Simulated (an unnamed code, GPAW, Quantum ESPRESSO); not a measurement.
**Simulated XPS, UPS and emission spectra of Cs2CdCl4**

Wanted: projected DOS of Cs2CdCl4, weighted into photoemission and X-ray emission spectra, at several levels of theory.

Calculated with the unnamed code, Quantum ESPRESSO 7.5 and GPAW 26.7.0; DFT, PBE, plane-wave PAW, default files, scalar-relativistic, in the first sound run; inputs show where later runs differ.

This is a report of a sequence of runs, with most program output left out.

### 1. Set-up

It takes space group I4/mmm (No. 139, tetragonal). The conventional cell has a = 5.260 Å, b = 5.260 Å, c = 16.880 Å, α = 90.00°, β = 90.00°, γ = 90.00°. Nearest to Cs lie 9 Cl at 3.51 to 3.72 Å. Nearest to Cd lie 6 Cl at 2.52 to 2.63 Å. Nearest to Cl lie 2 Cd at 2.63 Å and 4 Cs at 3.57 Å. Nearest to Cl lie 1 Cd at 2.52 Å and 5 Cs at 3.51 to 3.72 Å. Farther neighbours and most contacts between anions are not listed.

### 2. The base run

First the ground state, then the DOS by atom and shell, which the cross sections turn into spectra. The DOS is taken on a denser mesh than the density.

input.yaml

```yaml
crystal:
  lattice:
    - [-2.63, 2.63, 8.44]
    - [2.63, -2.63, 8.44]
    - [2.63, 2.63, -8.44]
  atoms:
    - { symbol: Cs, position: [0.643, 0.643, 0.0] }
    - { symbol: Cs, position: [0.357, 0.357, 0.0] }
    - { symbol: Cd, position: [0.0, 0.0, 0.0] }
    - { symbol: Cl, position: [0.0, 0.5, 0.5] }
    - { symbol: Cl, position: [0.5, 0.0, 0.5] }
    - { symbol: Cl, position: [0.851, 0.851, 0.0] }
    - { symbol: Cl, position: [0.149, 0.149, 0.0] }
kpoints:
  mp_grid: { grid: [6, 6, 6] }
  band_path:
    path:
      - [[0.0, 0.0, 0.0], [0.0, 0.0, 0.5], [0.25, 0.25, 0.25], [0.0, 0.5, 0.0], [0.0, 0.0, 0.0], [0.5, 0.5, -0.5], [0.274275, 0.725725, -0.274275]]
      - [[-0.274275, 0.274275, 0.274275], [0.0, 0.0, 0.0]]
      - [[0.0, 0.0, 0.5], [-0.048551, 0.048551, 0.5]]
      - [[0.5, 0.5, -0.048551], [0.5, 0.5, -0.5]]
    npoints: 10
scf:
  occupations: { method: fermi_dirac, width: 0.02 }
  n_extra_bands: 18
hamiltonian:
  xc: pbe
  pseudopotentials: { kind: paw }
output:
  forces: true
  stress: true
  dos:
    projected: true
    de: 0.05
    e_range: [-30, 12]
    nscf_kmesh: { grid: [12, 12, 12] }
  fatbands: true
```

Started as:

```
$ dft run input.yaml --threads 4 --pin off --max-ram 12288MiB --backend cpu --events-out ev --progress --plain --runs-dir out
```

Run time: 91 s. Hardware: 4 threads of AMD EPYC 7571, shared host; peak memory 1.3 GiB; 5.4 min of CPU time.

Numbers from this step:

```yaml
free_energy: -23925.4480 eV
fermi_energy: 4.574 eV
symmetry_operations: 16
pressure: 1.845 GPa
gap_on_the_k_mesh: 3.387 eV
zero_of_energy: valence-band maximum
share_of_occupied_states_in_no_projected_shell: 0.0048 of the occupied states in the window
gap_on_the_path: 3.387 eV
least_direct_gap_on_the_path: 3.973 eV
valence_top_on_path: 0 eV
```

The electronic bands at the labelled points (eV, zero at the valence-band maximum; v1 is the highest filled band, c1 the lowest empty one):

```csv
point,v4,v3,v2,v1,c1,c2,c3
Γ,-0.77,-0.67,-0.59,-0.59,3.39,5.27,6.18
halfway,-0.58,-0.48,-0.46,-0.46,4.62,6.05,6.21
X,-0.40,-0.38,-0.12,0.00,5.61,6.38,6.48
halfway,-0.40,-0.40,-0.12,0.00,5.67,6.12,6.49
P,-0.43,-0.40,-0.13,0.00,5.85,5.85,6.50
halfway,-0.57,-0.57,-0.41,-0.10,5.72,6.16,6.17
N,-0.78,-0.76,-0.39,-0.11,5.33,6.26,6.55
halfway,-0.84,-0.67,-0.51,-0.44,4.14,5.83,6.23
Γ,-0.77,-0.67,-0.59,-0.59,3.39,5.27,6.18
halfway,-0.76,-0.76,-0.58,-0.58,3.55,5.34,5.82
M,-0.76,-0.76,-0.57,-0.57,3.68,5.50,5.65
halfway,-0.83,-0.64,-0.51,-0.42,4.14,5.79,6.04
S,-0.78,-0.77,-0.39,-0.10,5.21,6.36,6.44
jump to S0,-0.78,-0.77,-0.39,-0.10,5.21,6.36,6.44
halfway,-0.83,-0.69,-0.47,-0.43,4.25,5.93,6.28
Γ,-0.77,-0.67,-0.59,-0.59,3.39,5.27,6.18
jump to X,-0.40,-0.38,-0.12,0.00,5.61,6.38,6.48
halfway,-0.40,-0.38,-0.12,-0.01,5.62,6.33,6.53
R,-0.42,-0.39,-0.12,-0.05,5.66,6.25,6.38
jump to G,-0.42,-0.39,-0.12,-0.05,5.66,6.25,6.38
halfway,-0.56,-0.54,-0.47,-0.41,4.52,5.83,6.31
M,-0.76,-0.76,-0.57,-0.57,3.68,5.50,5.65
```

Of the projections kept (Cs s, Cs p, Cd s, Cd d, Cl s, Cl p, not projected), the largest for each band there; the rest of the weight can lie on other orbitals:

```csv
point,v4,v3,v2,v1,c1,c2,c3
Γ,Cl p 0.97,Cl p 0.95,Cl p 0.98,Cl p 0.98,Cd s 0.44,Cs s 0.62,not projected 0.99
X,Cl p 1.00,Cl p 1.00,Cl p 0.88,Cl p 0.88,not projected 1.00,not projected 0.99,not projected 0.59
P,Cl p 0.99,Cl p 1.00,Cl p 0.88,Cl p 0.88,not projected 1.00,not projected 1.00,not projected 0.75
N,Cl p 0.99,Cl p 0.97,Cl p 0.99,Cl p 0.88,Cd s 0.53,not projected 0.52,Cs s 0.50
Γ,Cl p 0.97,Cl p 0.95,Cl p 0.98,Cl p 0.98,Cd s 0.44,Cs s 0.62,not projected 0.99
M,Cl p 0.97,Cl p 0.97,Cl p 0.98,Cl p 0.98,Cd s 0.63,Cs s 0.79,not projected 1.00
```

The DOS has structure finer than the step of the table below, so its rows give means over 2 eV, whole bins alone (the curve runs from -20.8 to 9.69 eV). Peaks (eV: height): total -19.3: 40, -12.8: 21.4, -6.1: 87.0, -1.0: 26.7; Cl 3p -2.0: 7.28, -1.4: 12.0, -1.0: 25.6, -0.6: 16.6; Cs 5p -6.1: 66.5; Cd 4d -6.3: 27.0, -6.1: 19.2; Cl 3s -13.3: 7.53, -13.1: 13.6, -12.8: 20.5.

* holds the states left over by the projection beside any projected weight of its own, shared among the starred shells. DOS against E, zero at the valence-band maximum; means over each step; 7 of 10 lines; values in states/eV/cell:

```csv
E (eV),total,Cl 3p,Cs 5p,Cd 4d,Cl 3s,Cd 5s,Cs 6p*
-16,0,0,0,0,0,0,0
-14,1.87,0.00353,0.00667,0.0151,1.71,0.0656,0
-12,2.13,0.00346,0.00478,0.0340,2.03,0.00728,0
-10,0,0,0,0,0,0,0
-8,0,0,0,0,0,0,0
-6,11.0,0.359,5.83,4.72,0.0599,0.00726,0.00381
-4,0.882,0.626,0,0.0183,0.0260,0.192,0.0137
-2,5.26,4.83,0,0.0929,0.0235,0.0453,0.141
0,5.85,5.63,0,0.109,0.00376,0.00301,0.0741
2,0,0,0,0,0,0,0
4,0.510,0.109,0,0.00175,0.0390,0.271,0.0375
6,3.23,0.180,0,0.00176,0.0598,0.285,1.28
8,8.80,0.118,0,0.00103,0.0274,0.0568,5.31
```

This run's widths, added to any smearing of the DOS itself: Gaussian 0.2 eV, Lorentzian 0.2 eV plus 0.08 an eV of depth. Intensity against binding energy, zero at the valence-band maximum; values in % of the maximum within 13 eV:

```csv
binding energy (eV),21.2 eV,100 eV,600 eV,1486.7 eV,9251.7 eV
-1,1.95,2.36,1.09,0.734,0.487
0,18.7,24.0,9.66,5.55,1.70
1,78.2,98.4,33.5,17.2,4.52
2,27.2,34.1,12.4,6.88,2.69
3,8.66,10.6,5.11,3.64,3.08
4,7.53,7.99,5.36,4.51,4.69
5,10.2,5.75,9.41,9.46,9.79
6,86.6,38.0,76.1,79.4,86.0
7,20.9,16.5,30.4,28.3,21.8
8,4.47,3.53,5.79,5.57,5.03
9,1.90,2.05,2.67,2.63,2.74
10,1.06,2.09,2.01,2.05,2.48
11,0.681,3.41,2.50,2.64,3.61
12,-,9.79,6.13,6.59,9.45
13,-,30.2,18.1,19.6,28.3
14,-,10.1,6.20,6.74,10.1
15,-,3.34,2.19,2.42,4.13
16,-,1.83,1.32,1.54,3.37
17,-,1.53,1.25,1.59,4.61
18,-,2.18,2.01,2.80,9.87
19,-,4.96,4.84,7.06,27.0
20,-,3.50,3.41,4.96,18.9
```

Maxima picked by a test of local sharpness, so broad peaks and shoulders can be missing; peaks within 0.45 eV of a curve's cut are left out. Valence peaks, by row:

```csv
photon energy (eV),binding energy (eV),height (% of the maximum within 13 eV),main shell,its share (%)
21.2,6.184,100,Cs 5p,90.62
21.2,0.9339,79.52,Cl 3p,99.19
21.2,0.5839,79.37,Cl 3p,99.24
100,19.28,5.474,Cs 5s,92.02
100,12.98,30.33,Cl 3s,97.51
100,6.284,51.06,Cd 4d,72.78
100,0.9339,100,Cl 3p,98.82
100,0.5839,99.9,Cl 3p,98.78
600,19.28,5.364,Cs 5s,94.29
600,12.98,18.18,Cl 3s,93.89
600,6.284,100,Cd 4d,74.18
600,0.9339,33.86,Cl 3p,94.03
600,0.5839,34,Cl 3p,93.5
1487,19.28,7.842,Cs 5s,96.03
1487,12.98,19.65,Cl 3s,94.49
1487,6.234,100,Cd 4d,58.13
1487,0.9839,17.39,Cl 3p,88.87
1487,0.5839,17.43,Cl 3p,88.89
9252,19.28,30.12,Cs 5s,98.67
9252,12.98,28.36,Cl 3s,94.62
9252,6.184,100,Cs 5p,84.41
```

Shapes are the site's partial DOS without matrix elements, which overweights lines from ligand s bands. The intensity by emission energy less the core level's binding energy, zero at the valence-band maximum; read off at these points; values in % of the unpolarised maximum:

```csv
emission energy less the core level's binding energy (eV),Cl K-beta,"Cl K-beta, E along x","Cl K-beta, E along y","Cl K-beta, E along z","Cl L2,3"
-20.0,0.113,0.110,0.110,0.121,0.746
-19.0,0.132,0.127,0.127,0.142,1.02
-18.0,0.125,0.122,0.122,0.131,1.44
-17.0,0.132,0.130,0.130,0.136,2.24
-16.0,0.149,0.147,0.147,0.154,3.95
-15.0,0.175,0.171,0.171,0.183,8.71
-14.0,0.220,0.211,0.211,0.237,30.1
-13.0,0.284,0.266,0.266,0.320,99.7
-12.0,0.308,0.297,0.297,0.330,28.7
-11.0,0.368,0.362,0.362,0.380,8.46
-10.0,0.478,0.472,0.472,0.491,3.89
-9.0,0.679,0.670,0.670,0.697,2.24
-8.0,1.15,1.14,1.14,1.18,1.52
-7.0,3.09,3.04,3.04,3.20,1.60
-6.0,4.18,3.98,3.98,4.56,2.81
-5.0,3.50,3.49,3.49,3.50,0.810
-4.0,8.72,9.02,9.02,8.12,1.21
-3.0,15.5,15.7,15.7,15.0,1.11
-2.0,41.7,33.2,33.2,58.7,0.891
-1.0,96.9,106,106,78.2,0.741
-0.8,99.8,110,110,79.5,0.537
-0.6,95.0,102,102,80.8,0.453
0.0,40.6,39.7,39.7,42.2,0.335
1.0,7.23,7.30,7.30,7.08,0.200
```

The broadened DOS, unweighted empty DOS by E, zero at the valence-band maximum; read off at these points:

```csv
E (eV),"broadened DOS, unweighted empty DOS (states/eV/cell)"
2.750,1.5e-4
3.000,0.00521
3.250,0.0536
3.500,0.236
3.750,0.490
4.000,0.635
4.250,0.692
4.500,0.743
4.750,0.830
5.000,1.03
5.250,1.37
5.500,1.89
5.750,2.89
6.000,4.75
6.141,5.57
6.250,5.50
6.500,3.78
6.750,3.41
7.000,5.16
7.250,7.29
7.500,8.62
7.750,9.13
8.000,9.68
8.141,9.85
8.250,9.81
8.500,9.43
8.750,8.68
9.000,7.60
```

Recipe: projected DOS times atomic cross section and asymmetry factor (linear light, 30° from the polarisation), occupied states only, Fermi edge at 300 K, a Lorentzian width of 0.2 eV growing by 0.08 eV per eV of binding energy, and a resolution of 0.2 eV. Curves are cut 10 eV under the photon energy, above any shell that the free atom's threshold puts out of reach, or at the lower edge of the window: 11.2 eV at 21.2 eV, 20.8 eV at 100 eV, 20.8 eV at 600 eV, 20.8 eV at 1486.7 eV and 20.8 eV at 9251.7 eV. A star in tables and legends marks shells that hold the states left over by the projection (0.5 % of the filled ones), a stand-in for orbitals that the files don't project on. Matrix elements of the solid and inelastic losses aren't modelled, nor non-dipole terms, which matter above 3 keV.

Share of each shell in the spectrum's area (%), by photon energy:

```csv
shell,21.2 eV,100 eV,600 eV,1486.7 eV,9251.7 eV
Cs 5s,0.0,4.2,5.4,8.9,29.0
Cs 5p,42.1,3.5,12.7,22.6,38.1
Cd 4d,3.7,16.7,43.3,38.0,8.1
Cl 3s,0.0,19.7,14.8,17.6,21.1
Cl 3p,54.2,55.7,23.3,12.4,2.1
```

Cross sections used, in Mb an electron:

```csv
shell,21.2 eV,100 eV,600 eV,1486.7 eV,9251.7 eV
Cs 5s,-,0.057,0.0057,0.0013,3.8e-5
Cs 5p,4.1,0.037,0.0049,0.0011,1.9e-5
Cd 4d,0.96,0.086,0.022,0.0026,6.4e-6
Cl 3s,-,0.13,0.0077,0.0012,1.4e-5
Cl 3p,2.7,0.15,0.0047,3.8e-4,8.2e-7
```

At this level the gap is 3.39 eV on the path.

### 3. With spin–orbit coupling

This step: DFT, PBE, plane-wave PAW, default files, with spin-orbit coupling (unnamed code).

Spin–orbit coupling splits and shifts levels of heavy atoms, so the bands are solved again with spinors.

Edit input.yaml of step 2 so:

```diff
@@ -24,6 +24,6 @@
   occupations: { method: fermi_dirac, width: 0.02 }
-  n_extra_bands: 18
+  n_extra_bands: 36
 hamiltonian:
   xc: pbe
-  pseudopotentials: { kind: paw }
+  pseudopotentials: { kind: paw_fr }
 output:
@@ -36,2 +36,6 @@
     nscf_kmesh: { grid: [12, 12, 12] }
+    method: { smearing: { sigma: 0.08, scheme: gaussian } }
   fatbands: true
+magnetization:
+  noncollinear: true
+  spin_orbit: true
```

Elapsed: 18 min, on 4 threads; peak memory 4 GiB.

The run was cut off at the time limit after its SCF cycle had converged; no result of it is taken.

### 4. With PBEsol

This step: DFT, PBEsol, plane-wave PAW, default files, scalar-relativistic (unnamed code).

The run is repeated with PBEsol on the same cell, to see how much the levels hang on the functional.

Edit input.yaml of step 3 so:

```diff
@@ -24,6 +24,6 @@
   occupations: { method: fermi_dirac, width: 0.02 }
-  n_extra_bands: 36
+  n_extra_bands: 18
 hamiltonian:
-  xc: pbe
-  pseudopotentials: { kind: paw_fr }
+  xc: pbesol
+  pseudopotentials: { kind: paw }
 output:
@@ -36,6 +36,2 @@
     nscf_kmesh: { grid: [12, 12, 12] }
-    method: { smearing: { sigma: 0.08, scheme: gaussian } }
   fatbands: true
-magnetization:
-  noncollinear: true
-  spin_orbit: true
```

Wall time 77 s (4 threads); peak memory 1.3 GiB; 5 min of CPU time.

Numbers from this step:

* free energy: -23610.4156 eV
* Fermi energy: 4.438 eV
* pressure: 0.03387 GPa
* gap on the k-mesh: 3.257 eV
* share of occupied states in no projected shell: 0.0052 of the occupied states in the window
* gap on the path: 3.257 eV
* least direct gap on the path: 3.853 eV

The electronic bands at the labelled points (eV, zero at the valence-band maximum; v1 is the highest filled band, c1 the lowest empty one):

```csv
point,v4,v3,v2,v1,c1,c2,c3
Γ,-0.79,-0.69,-0.60,-0.60,3.26,5.15,6.12
halfway,-0.59,-0.50,-0.47,-0.46,4.50,5.96,6.14
X,-0.40,-0.39,-0.12,0.00,5.49,6.32,6.33
halfway,-0.40,-0.40,-0.13,0.00,5.55,6.01,6.34
P,-0.44,-0.40,-0.14,0.00,5.73,5.73,6.35
halfway,-0.58,-0.58,-0.42,-0.11,5.60,6.07,6.10
N,-0.79,-0.77,-0.39,-0.11,5.22,6.19,6.48
halfway,-0.86,-0.69,-0.52,-0.45,4.01,5.73,6.16
Γ,-0.79,-0.69,-0.60,-0.60,3.26,5.15,6.12
halfway,-0.78,-0.78,-0.59,-0.59,3.43,5.22,5.73
M,-0.77,-0.77,-0.58,-0.58,3.56,5.40,5.55
halfway,-0.85,-0.66,-0.52,-0.43,4.02,5.70,5.95
S,-0.80,-0.78,-0.40,-0.10,5.10,6.29,6.37
jump to S0,-0.80,-0.78,-0.40,-0.10,5.10,6.29,6.37
halfway,-0.84,-0.70,-0.49,-0.44,4.12,5.83,6.21
Γ,-0.79,-0.69,-0.60,-0.60,3.26,5.15,6.12
jump to X,-0.40,-0.39,-0.12,0.00,5.49,6.32,6.33
halfway,-0.41,-0.39,-0.12,-0.01,5.50,6.24,6.36
R,-0.42,-0.39,-0.13,-0.05,5.55,6.16,6.22
jump to G,-0.42,-0.39,-0.13,-0.05,5.55,6.16,6.22
halfway,-0.57,-0.55,-0.48,-0.42,4.40,5.74,6.24
M,-0.77,-0.77,-0.58,-0.58,3.56,5.40,5.55
```

Of the projections kept (Cs s, Cs p, Cd s, Cd d, Cl s, Cl p, not projected), the largest for each band there; the rest of the weight can lie on other orbitals:

```csv
point,v4,v3,v2,v1,c1,c2,c3
Γ,Cl p 0.96,Cl p 0.95,Cl p 0.98,Cl p 0.98,Cd s 0.43,Cs s 0.62,not projected 0.99
X,Cl p 1.00,Cl p 0.99,Cl p 0.88,Cl p 0.88,not projected 1.00,not projected 0.99,not projected 0.59
P,Cl p 0.99,Cl p 1.00,Cl p 0.88,Cl p 0.88,not projected 1.00,not projected 1.00,not projected 0.76
N,Cl p 0.99,Cl p 0.97,Cl p 0.99,Cl p 0.88,Cd s 0.53,not projected 0.52,Cs s 0.50
Γ,Cl p 0.96,Cl p 0.95,Cl p 0.98,Cl p 0.98,Cd s 0.43,Cs s 0.62,not projected 0.99
M,Cl p 0.97,Cl p 0.97,Cl p 0.98,Cl p 0.98,Cd s 0.62,Cs s 0.79,not projected 1.00
```

The DOS has structure finer than the step of the table below, so its rows give means over 2 eV, whole bins alone (the curve runs from -20.8 to 9.58 eV). Peaks (eV: height): total -19.3: 40, -12.8: 35.5, -6.3: 38.2, -6.1: 83.0; Cl 3p -2.0: 7.40, -1.4: 12.2, -1.0: 25.5, -0.4: 17.2; Cs 5p -6.1: 63.8; Cd 4d -6.3: 28.2, -6.1: 17.7; Cl 3s -13.0: 18.8, -12.8: 33.9.

* holds the states left over by the projection beside any projected weight of its own, shared among the starred shells. DOS against E, zero at the valence-band maximum; means over each step; 7 of 10 lines; values in states/eV/cell:

```csv
E (eV),total,Cl 3p,Cs 5p,Cd 4d,Cl 3s,Cd 5s,Cs 6p*
-16,0,0,0,0,0,0,0
-14,1.66,0.00330,0.00616,0.0140,1.51,0.0674,0
-12,2.34,0.00393,0.00565,0.0359,2.24,0.00712,0
-10,0,0,0,0,0,0,0
-8,0,0,0,0,0,0,0
-6,11.0,0.371,5.82,4.71,0.0611,0.00791,0.00435
-4,0.917,0.645,0,0.0204,0.0281,0.202,0.0153
-2,5.44,4.99,0,0.0969,0.0242,0.0418,0.153
0,5.65,5.42,0,0.110,0.00371,0.00296,0.0741
2,0,0,0,0,0,0,0
4,0.569,0.126,0,0.00203,0.0424,0.297,0.0439
6,3.52,0.178,0,0.00180,0.0617,0.253,1.46
8,8.81,0.126,0,0.00114,0.0239,0.0584,5.35
```

The two runs compared:

```csv
quantity,this run,base run,difference
gap on the path (eV),3.2569,3.3872,-0.130
least direct gap on the path (eV),3.8528,3.973,-0.120
gap on the k-mesh (eV),3.2569,3.3872,-0.130
```

One result that differs is the gap on the k-mesh, 3.26 eV against 3.39 eV.

At this level the gap is 3.26 eV on the path.

[end of part 1 of 2]

[Logs are printed without paths, hosts, clocks, repeated set-up lines and the standing remarks that a program may print on its own settings, such as how far it seeks lower states.]

[Hosts, paths, dates, database ids (printed as entryN), source tags and the programs' standing remarks are cut or masked in the printed files.]

[Maps of the electrostatic potential energy from the unnamed code leave out the sawtooth potential of an applied field or a dipole correction, so their vacuum need not be flat; work functions include it.]

[Peak lists hold at most the 14 tallest peaks of each spectrum; further lines can be left out.]
